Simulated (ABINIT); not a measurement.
**CaS (Oldhamite): optical spectrum from first principles**

Wanted: where CaS (Oldhamite) starts to absorb, how strongly, and its refractive index. The cell comes from an older database entry, whose edges can differ from later determinations, mostly by under a per cent.

Main program and level: ABINIT 10.8.3; DFT, PBE, plane waves with norm-conserving potentials (PseudoDojo), scalar-relativistic, independent-particle linear optical response without local fields.

The database entry behind the starting cell differs from later determinations by our own check (0.1 to 0.3 % short, probably kX units), so it need not match the best structure at ambient conditions.

### 1. The structure

The structure is cubic, space group Fm-3m (No. 225). The conventional cell has a = 5.686 Å, b = 5.686 Å, c = 5.686 Å, α = 90.00°, β = 90.00°, γ = 90.00°. Nearest to Ca lie 6 S at 2.84 Å. Nearest to S lie 6 Ca at 2.84 Å. Farther neighbours and most contacts between anions are not listed.

### 2. Ground state, bands and velocity matrix elements

First the ground state: is it a metal or has it a gap?

This step: DFT, PBE, plane waves with norm-conserving potentials (PseudoDojo), scalar-relativistic, ground state, bands at fixed density and velocity matrix elements (ABINIT 10.8.3).

Input file run.abi:

```
# ground state, bands on a dense mesh, and the derivatives d/dk of the wave functions
ndtset 3

ngkpt1 7 7 7
shiftk1 0.0 0.0 0.0
tolvrs1 1.0d-12
nband1 12
prtden1 1

iscf2 -2
getden2 1
ngkpt2 11 11 11
shiftk2 0.0 0.0 0.0
kptopt2 1
nband2 32
nbdbuf2 4
tolwfr2 1.0d-14

optdriver3 8
wfk_task3 "wfk_ddk"
prtevk3 1
getwfk3 2
getden3 1
iscf3 -2
ngkpt3 11 11 11
shiftk3 0.0 0.0 0.0
kptopt3 1
nband3 32

nshiftk 1
occopt 3
tsmear 0.001837
ecut 35.0
nstep 80
iomode 3
chksymbreak 0
chkprim 0
chksymtnons 0
acell 3*1.0 Angstrom
rprim
  0.000000000000 2.843000000000 2.843000000000
  2.843000000000 0.000000000000 2.843000000000
  2.843000000000 2.843000000000 0.000000000000
natom 2
ntypat 2
znucl 20 16
typat 1 2
xred
  0.000000000000 0.000000000000 0.000000000000
  0.500000000000 0.500000000000 0.500000000000
pseudos "Ca.upf, S.upf"
```

On the command line:

```
mpirun -n 4 abinit run.abi
```

Numbers of over 12 decimals in the logs are rounded to 6 here.

The log of the run:

```text
DATASET    1 : space group Fm -3 m (#225); Bravais cF (face-center cubic)
 DATASET    2 : space group Fm -3 m (#225); Bravais cF (face-center cubic)
 DATASET    3 : space group Fm -3 m (#225); Bravais cF (face-center cubic)
            ngfft          45      45      45
                         0.06997    0.06997    0.06997    0.03499    0.01749    0.06997
                         0.06997    0.03499    0.01749    0.03499    0.06997    0.13994
                         0.00451    0.01803    0.01803    0.01803    0.01803    0.01803
                         0.01803    0.01803    0.01803    0.00902    0.00451    0.01803
                         0.01803    0.01803    0.01803    0.01803    0.01803    0.00902
                         0.00451    0.01803    0.01803    0.01803    0.01803    0.00902
                         0.00451    0.01803    0.01803    0.00902    0.00451    0.00902
                         0.01803    0.03606    0.03606    0.03606    0.01803    0.03606
                         0.03606    0.03606    0.03606    0.01803    0.01803    0.03606
                         0.00451    0.01803    0.01803    0.01803    0.01803    0.01803
                         0.01803    0.01803    0.01803    0.00902    0.00451    0.01803
                         0.01803    0.01803    0.01803    0.01803    0.01803    0.00902
                         0.00451    0.01803    0.01803    0.01803    0.01803    0.00902
                         0.00451    0.01803    0.01803    0.00902    0.00451    0.00902
                         0.01803    0.03606    0.03606    0.03606    0.01803    0.03606
                         0.03606    0.03606    0.03606    0.01803    0.01803    0.03606
== DATASET  1 ==================================================================
 Real(R)+Recip(G) space primitive vectors, cartesian coordinates (Bohr,Bohr^-1):
 R(1)=  0.0000000  5.3724914  5.3724914  G(1)= -0.0930667  0.0930667  0.0930667
 R(2)=  5.3724914  0.0000000  5.3724914  G(2)=  0.0930667 -0.0930667  0.0930667
 R(3)=  5.3724914  5.3724914  0.0000000  G(3)=  0.0930667  0.0930667 -0.0930667
 Unit cell volume ucvol=  3.1013957E+02 bohr^3
 Angles (23,13,12)=  6.00000000E+01  6.00000000E+01  6.00000000E+01 degrees
 getcut: wavevector=  0.0000  0.0000  0.0000  ngfft=  45  45  45
     iter   Etot(hartree)      deltaE(h)  residm     vres2
 ETOT  1  -49.875720900449    -4.988E+01 5.674E-02 1.380E+02
 ETOT  2  -49.904392143246    -2.867E-02 2.231E-02 3.892E+01
 ETOT  3  -49.908405706811    -4.014E-03 9.972E-03 2.286E-01
 ETOT  4  -49.908435426536    -2.972E-05 4.108E-03 5.936E-03
 ETOT  5  -49.908436245784    -8.192E-07 4.138E-03 8.579E-04
 ETOT  6  -49.908436313935    -6.815E-08 1.699E-03 2.093E-05
 ETOT  7  -49.908436315688    -1.753E-09 1.937E-03 7.394E-07
 ETOT  8  -49.908436315769    -8.122E-11 1.307E-03 3.239E-08
 ETOT  9  -49.908436315773    -4.405E-12 1.257E-03 3.844E-10
 ETOT 10  -49.908436315776    -2.316E-12 1.118E-03 3.546E-11
 ETOT 11  -49.908436315774     1.606E-12 1.041E-03 2.404E-12
 ETOT 12  -49.908436315775    -1.499E-12 2.857E-04 2.355E-14
 At SCF step   12       vres2   =  2.36E-14 < tolvrs=  1.00E-12 =>converged.
 Cartesian components of stress tensor (hartree/bohr^3)
  sigma(1 1)= -2.48177047E-05  sigma(3 2)=  0.00000000E+00
  sigma(2 2)= -2.48177047E-05  sigma(3 1)=  0.00000000E+00
  sigma(3 3)= -2.48177047E-05  sigma(2 1)=  0.00000000E+00
 Mean square residual over all n,k,spin=   51.720E-07; max=  28.573E-05
 Fermi (or HOMO) energy (hartree) =   0.19864   Average Vxc (hartree)=  -0.34626
 Eigenvalues (hartree) for nkpt=  20  k points:
 kpt#   1, nband= 12, wtk=  0.00292, kpt=  0.0000  0.0000  0.0000 (reduced coord)
  -1.28622   -0.58694   -0.58694   -0.58694   -0.26165    0.15491    0.15491    0.15491
   0.30790    0.30790    0.30809    0.30862
   2.00000    2.00000    2.00000    2.00000    2.00000    2.00000    2.00000    2.00000
   0.00000    0.00000    0.00000    0.00000
kinetic             :  1.72042100371534E+01
hartree             :  9.41927615308519E+00
xc                  : -1.05866610053141E+01
Ewald energy        : -3.51005304371926E+01
psp_core            :  1.10159098579617E+00
local_psp           : -3.67447780366615E+01
non_local_psp       :  4.79845598735807E+00
internal            : -4.99084363157754E+01
'-kT*entropy'       : -6.98840880936255E-14
total_energy        : -4.99084363157755E+01
total_energy_eV     : -1.35807773752151E+03
 Cartesian components of stress tensor (hartree/bohr^3)
  sigma(1 1)= -2.48177047E-05  sigma(3 2)=  0.00000000E+00
  sigma(2 2)= -2.48177047E-05  sigma(3 1)=  0.00000000E+00
  sigma(3 3)= -2.48177047E-05  sigma(2 1)=  0.00000000E+00
-Cartesian components of stress tensor (GPa)         [Pressure=  7.3016E-01 GPa]
== DATASET  2 ==================================================================
 Real(R)+Recip(G) space primitive vectors, cartesian coordinates (Bohr,Bohr^-1):
 R(1)=  0.0000000  5.3724914  5.3724914  G(1)= -0.0930667  0.0930667  0.0930667
 R(2)=  5.3724914  0.0000000  5.3724914  G(2)=  0.0930667 -0.0930667  0.0930667
 R(3)=  5.3724914  5.3724914  0.0000000  G(3)=  0.0930667  0.0930667 -0.0930667
 Unit cell volume ucvol=  3.1013957E+02 bohr^3
 Angles (23,13,12)=  6.00000000E+01  6.00000000E+01  6.00000000E+01 degrees
 getcut: wavevector=  0.0000  0.0000  0.0000  ngfft=  45  45  45
 Mean square residual over all n,k,spin=   49.472E-16; max=  99.947E-16
 Eigenvalues (hartree) for nkpt=  56  k points:
 kpt#   1, nband= 32, wtk=  0.00075, kpt=  0.0000  0.0000  0.0000 (reduced coord)
  -1.28622   -0.58694   -0.58694   -0.58694   -0.26165    0.15491    0.15491    0.15491
   0.30790    0.30790    0.30790    0.30861    0.32964    0.32964    0.55438    0.63425
   0.63425    0.63425    0.74119    0.74119    0.77014    0.77014    0.77014    1.04010
   1.09510    1.09510    1.09510    1.12664    1.12664    1.12664    1.15134    1.15134
== DATASET  3 ==================================================================
            ngfft          45      45      45
[...]
0.03606    0.03606    0.03606    0.01803    0.01803    0.03606
                         0.00451    0.01803    0.01803    0.01803    0.01803    0.01803
                         0.01803    0.01803    0.01803    0.00902    0.00451    0.01803
                         0.01803    0.01803    0.01803    0.01803    0.01803    0.00902
                         0.00451    0.01803    0.01803    0.01803    0.01803    0.00902
                         0.00451    0.01803    0.01803    0.00902    0.00451    0.00902
                         0.01803    0.03606    0.03606    0.03606    0.01803    0.03606
                         0.03606    0.03606    0.03606    0.01803    0.01803    0.03606
[shortened to cell, iterations, levels, energies and stress; the echo of variables, forces, comments, warnings and credits are left out]
```

Wall time 26 s (4 MPI ranks of AMD EPYC 9R45, shared host); peak memory 0.13 GiB.

Read-outs, printed or worked out from the files:

| Item | Value |
| --- | --- |
| total energy | -49.91 Ha |
| gap on the k-mesh | 2.381 eV |
| direct gap on the mesh | 3.182 eV |

There is a gap, 2.38 eV on this mesh (points off the mesh can give less), so no carriers' term is needed.

### 3. Optical response

With the density converged, the vertical transitions are summed over the zone.

This step: DFT, PBE, plane waves with norm-conserving potentials (PseudoDojo), scalar-relativistic, independent-particle linear optical response without local fields (ABINIT 10.8.3).

Input file optic.abi:

```
&FILES
 ddkfile_1 = 'runo_DS3_1_EVK.nc',
 ddkfile_2 = 'runo_DS3_2_EVK.nc',
 ddkfile_3 = 'runo_DS3_3_EVK.nc',
 wfkfile = 'runo_DS2_WFK.nc'
/
&PARAMETERS
 broadening = 0.001837,
 domega = 0.0020212,
 maxomega = 0.80849,
 scissor = 0.0,
 tolerance = 0.002,
 nband_sum = 28
/
&COMPUTATIONS
 num_lin_comp = 1,
 lin_comp = 11,
 num_nonlin_comp = 0,
 num_linel_comp = 0,
 num_nonlin2_comp = 0
/
```

On the command line:

```
optic optic.abi
```

The log of the run:

```text

 OPTIC has originally been developed by
 S. Sharma, J. K. Dewhurst and C. Ambrosch-Draxl, Phys. Rev. B 67, 165332 (2003), and
 S. Sharma and C. Ambrosch-Draxl, Physica Scripta T 109 (2004).

 rprimd(bohr)      =   0.00000   5.37249   5.37249
                       5.37249   0.00000   5.37249
                       5.37249   5.37249   0.00000
 natom             =       2
 nkpt,mband        =      56      32
 ecut              =  35.00000 Ha
 newocc: new Fermi energy is       0.198627 , with nelect=     16.000000, Number of bisection calls: 11
 Fermi level: 5.4049  (eV)

 fermie            =   0.19863 Ha   5.40491 eV
 Scissor shift     =   0.00000 Ha
 Tolerance on closeness to singularities     =   0.00200 Ha
 Smearing factor      =   0.00184 Ha
 Will use the antiresonant approximation (meaning that the antiresonant terms are neglected)
 Will not perform the bands decomposition
 linear coeffs to be calculated :
 11
 non-linear coeffs to be calculated :

 electronic part of electro-optic coeffs to be calculated :

 non-linear coeffs (V2) to be calculated :

 linear optic matrix elements will be printed :0
 optic : Call pmat2cart
 No scissor shift to be applied. Returning to main optic routine.
 optic : Call linopt
  linopt            1           1
 calculated the component:           1           1   of dielectric function
  with broadening:         (0.000000,1.83700000000000009E-003)
 and scissors shift:   0.000000
 energy window:   66.153862      eV   2.431110      Ha
 optic : Call nlinopt
 optic : Call linelop
 optic : Call nonlinopt

================================================================================

 Calculation completed.
-
program: optic
version: 10.8.3
start_datetime:
end_datetime:
overall_cpu_time:           0.1
overall_wall_time:           0.1
mpi_procs: 1
omp_threads: 1
...
```

It took 0.66 s on 1 thread; peak memory 0.05 GiB.

This step gave:

| Quantity | Value |
| --- | --- |
| electronic dielectric constant ε∞, mean over x, y and z (by symmetry where fewer were run) | 5.461 |
| centre of weight of the strongest loss peak in the window | 17.27 eV |

The Im ε, E ∥ x has structure finer than the step of the table below, so its rows give means over 0.5 eV, whole bins alone (the curve runs from 0.0550 to 21.9 eV). Peaks (eV: height): 4.62: 7.51, 5.00: 7.45, 5.22: 7.87, 5.83: 10.0, 6.54: 9.83, 7.42: 8.84, 7.81: 8.34.

Sum at mesh points, not converged in k; values under the direct gap are tails of Lorentzian lines. Table of Im ε, E ∥ x by photon energy; means over each step:

| photon energy (eV) | Im ε, E ∥ x |
| --- | --- |
| 0.5 | 0.00709 |
| 1.0 | 0.0152 |
| 1.5 | 0.0261 |
| 2.0 | 0.0435 |
| 2.5 | 0.0813 |
| 3.0 | 0.506 |
| 3.5 | 2.61 |
| 4.0 | 4.62 |
| 4.5 | 5.33 |
| 5.0 | 6.55 |
| 5.5 | 6.09 |
| 6.0 | 8.29 |
| 6.5 | 7.42 |
| 7.0 | 6.45 |
| 7.5 | 7.15 |
| 8.0 | 5.38 |
| 8.5 | 4.37 |
| 9.0 | 2.90 |
| 9.5 | 1.93 |
| 10.0 | 1.44 |
| 10.5 | 1.68 |
| 11.0 | 1.76 |
| 11.5 | 2.33 |
| 12.0 | 2.38 |
| 12.5 | 1.53 |
| 13.0 | 1.02 |
| 13.5 | 0.938 |
| 14.0 | 0.938 |
| 14.5 | 0.781 |
| 15.0 | 0.548 |
| 15.5 | 0.608 |
| 16.0 | 0.457 |
| 16.5 | 0.462 |
| 17.0 | 0.542 |
| 17.5 | 0.191 |
| 18.0 | 0.182 |
| 18.5 | 0.231 |
| 19.0 | 0.124 |
| 19.5 | 0.147 |
| 20.0 | 0.112 |
| 20.5 | 0.0924 |
| 21.0 | 0.0886 |
| 21.5 | 0.0976 |

The reflectivity at normal incidence, E ∥ x has structure finer than the step of the table below, so its rows give means over 0.5 eV, whole bins alone (the curve runs from 0.0550 to 21.9 eV). Peaks (eV: height): 6.60: 38.6, 7.97: 51.1, 8.47: 46.6, 8.74: 49.2, 9.62: 51.4, 12.21: 37.6, 12.76: 46.1.

Sum at mesh points, not converged in k. Reflectivity at normal incidence, E ∥ x against photon energy; means over each step:

photon energy (eV), reflectivity at normal incidence, E ∥ x (%) and a bar:
```
      0.5       16.2 ##########
      1.0       16.5 ###########
      1.5       17.1 ###########
      2.0       18.1 ############
      2.5       19.7 #############
      3.0       23.0 ###############
      3.5       26.1 #################
      4.0       27.4 ##################
      4.5       27.3 ##################
      5.0       29.2 ###################
      5.5       27.7 ##################
      6.0       34.1 ######################
      6.5       32.2 #####################
      7.0       32.5 #####################
      7.5       36.2 ########################
      8.0       43.8 #############################
      8.5       40.0 ##########################
      9.0       42.0 ###########################
      9.5       46.1 ##############################
     10.0       26.5 #################
     10.5       20.0 #############
     11.0       17.3 ###########
     11.5       21.6 ##############
     12.0       29.4 ###################
     12.5       36.8 ########################
     13.0       33.1 ######################
     13.5       26.0 #################
     14.0       25.1 ################
     14.5       25.6 #################
     15.0       25.2 ################
     15.5       15.8 ##########
     16.0       16.9 ###########
     16.5       10.7 #######
     17.0       20.5 #############
     17.5       13.2 #########
     18.0        4.9 ###
     18.5        3.8 ##
     19.0        3.1 ##
     19.5        1.5 #
     20.0        0.9 #
     20.5        0.4 
     21.0        0.1 
     21.5        0.1
```

The loss function −Im 1/ε at q → 0, E ∥ x has structure finer than the step of the table below, so its rows give means over 0.5 eV, whole bins alone (the curve runs from 0.0550 to 21.9 eV). Peaks (eV: height): 15.23: 2.32, 16.06: 2.64, 17.21: 4.86, 18.81: 1.13.

Sum at mesh points, not converged in k; values under the direct gap are tails of Lorentzian lines. The loss function −Im 1/ε at q → 0, E ∥ x by energy loss; means over each step:

| energy loss (eV) | loss function −Im 1/ε at q → 0, E ∥ x |
| --- | --- |
| 1.0 | 4.8e-4 |
| 1.5 | 7.7e-4 |
| 2.0 | 0.00114 |
| 2.5 | 0.00177 |
| 3.0 | 0.00708 |
| 3.5 | 0.0303 |
| 4.0 | 0.0531 |
| 4.5 | 0.0689 |
| 5.0 | 0.0782 |
| 5.5 | 0.0999 |
| 6.0 | 0.109 |
| 6.5 | 0.118 |
| 7.0 | 0.153 |
| 7.5 | 0.138 |
| 8.0 | 0.167 |
| 8.5 | 0.198 |
| 9.0 | 0.251 |
| 9.5 | 0.305 |
| 10.0 | 0.630 |
| 10.5 | 0.591 |
| 11.0 | 0.555 |
| 11.5 | 0.424 |
| 12.0 | 0.381 |
| 12.5 | 0.471 |
| 13.0 | 0.749 |
| 13.5 | 0.963 |
| 14.0 | 0.988 |
| 14.5 | 1.17 |
| 15.0 | 1.76 |
| 15.5 | 1.61 |
| 16.0 | 2.06 |
| 16.5 | 1.69 |
| 17.0 | 2.09 |
| 17.5 | 2.40 |
| 18.0 | 0.880 |
| 18.5 | 0.792 |
| 19.0 | 0.478 |
| 19.5 | 0.346 |
| 20.0 | 0.220 |
| 20.5 | 0.145 |
| 21.0 | 0.110 |
| 21.5 | 0.102 |

Optical constants at common wavelengths, from n + ik = √ε:

| wavelength (nm) | n | k | R (%) | 1/α |
| --- | --- | --- | --- | --- |
| 1064 | 2.38 | 0.004 | 16.7 | 22 µm |
| 800 | 2.42 | 0.006 | 17.2 | 11 µm |
| 633 | 2.47 | 0.008 | 18.0 | 6.1 µm |
| 450 | 2.69 | 0.023 | 20.9 | 1.6 µm |
| 365 | 3.08 | 0.324 | 26.4 | 90 nm |
| 248 | 2.86 | 1.284 | 30.9 | 15 nm |
| 193 | 2.41 | 1.351 | 28.3 | 11 nm |

Below the direct gap, k and the depth come from the tails of the Lorentzian lines, not from transitions.

Rows near the edge hang on the gap, which this functional as a rule makes too small, and phonon-assisted absorption is left out.

### 4. Summary of results

```
electronic dielectric constant ε∞, mean over x, y and z (by symmetry where fewer were run) (independent particles) : 5.46
centre of weight of the strongest loss peak in the window, first axis                                              : 17.3 eV
```

**Reading.** At this level (PBE, independent particles) CaS has ε∞ = 5.46 and n = 2.36 at 1550 nm. On the mesh the gap is 2.38 eV and the least direct gap 3.18 eV, so on this mesh the band edges lie at different points. Excitons and phonon-assisted transitions are missing, and so are local fields; PBE gaps are as a rule too small, which pulls the onset down and ε∞ up. The sum runs over mesh points 0.17 Å⁻¹ apart with no interpolation, so peaks are partly noise of the mesh and static values carry its error. Besides steps told in other documents, this task had 1 run with a known fault of program or setting; those not told in a step above aren't shown.

[Logs are printed without paths, hosts, clocks, repeated set-up lines and the standing remarks that a program may print on its own settings, such as how far it seeks lower states.]

[Hosts, paths, dates, database ids (printed as entryN), source tags and the programs' standing remarks are cut or masked in the printed files.]
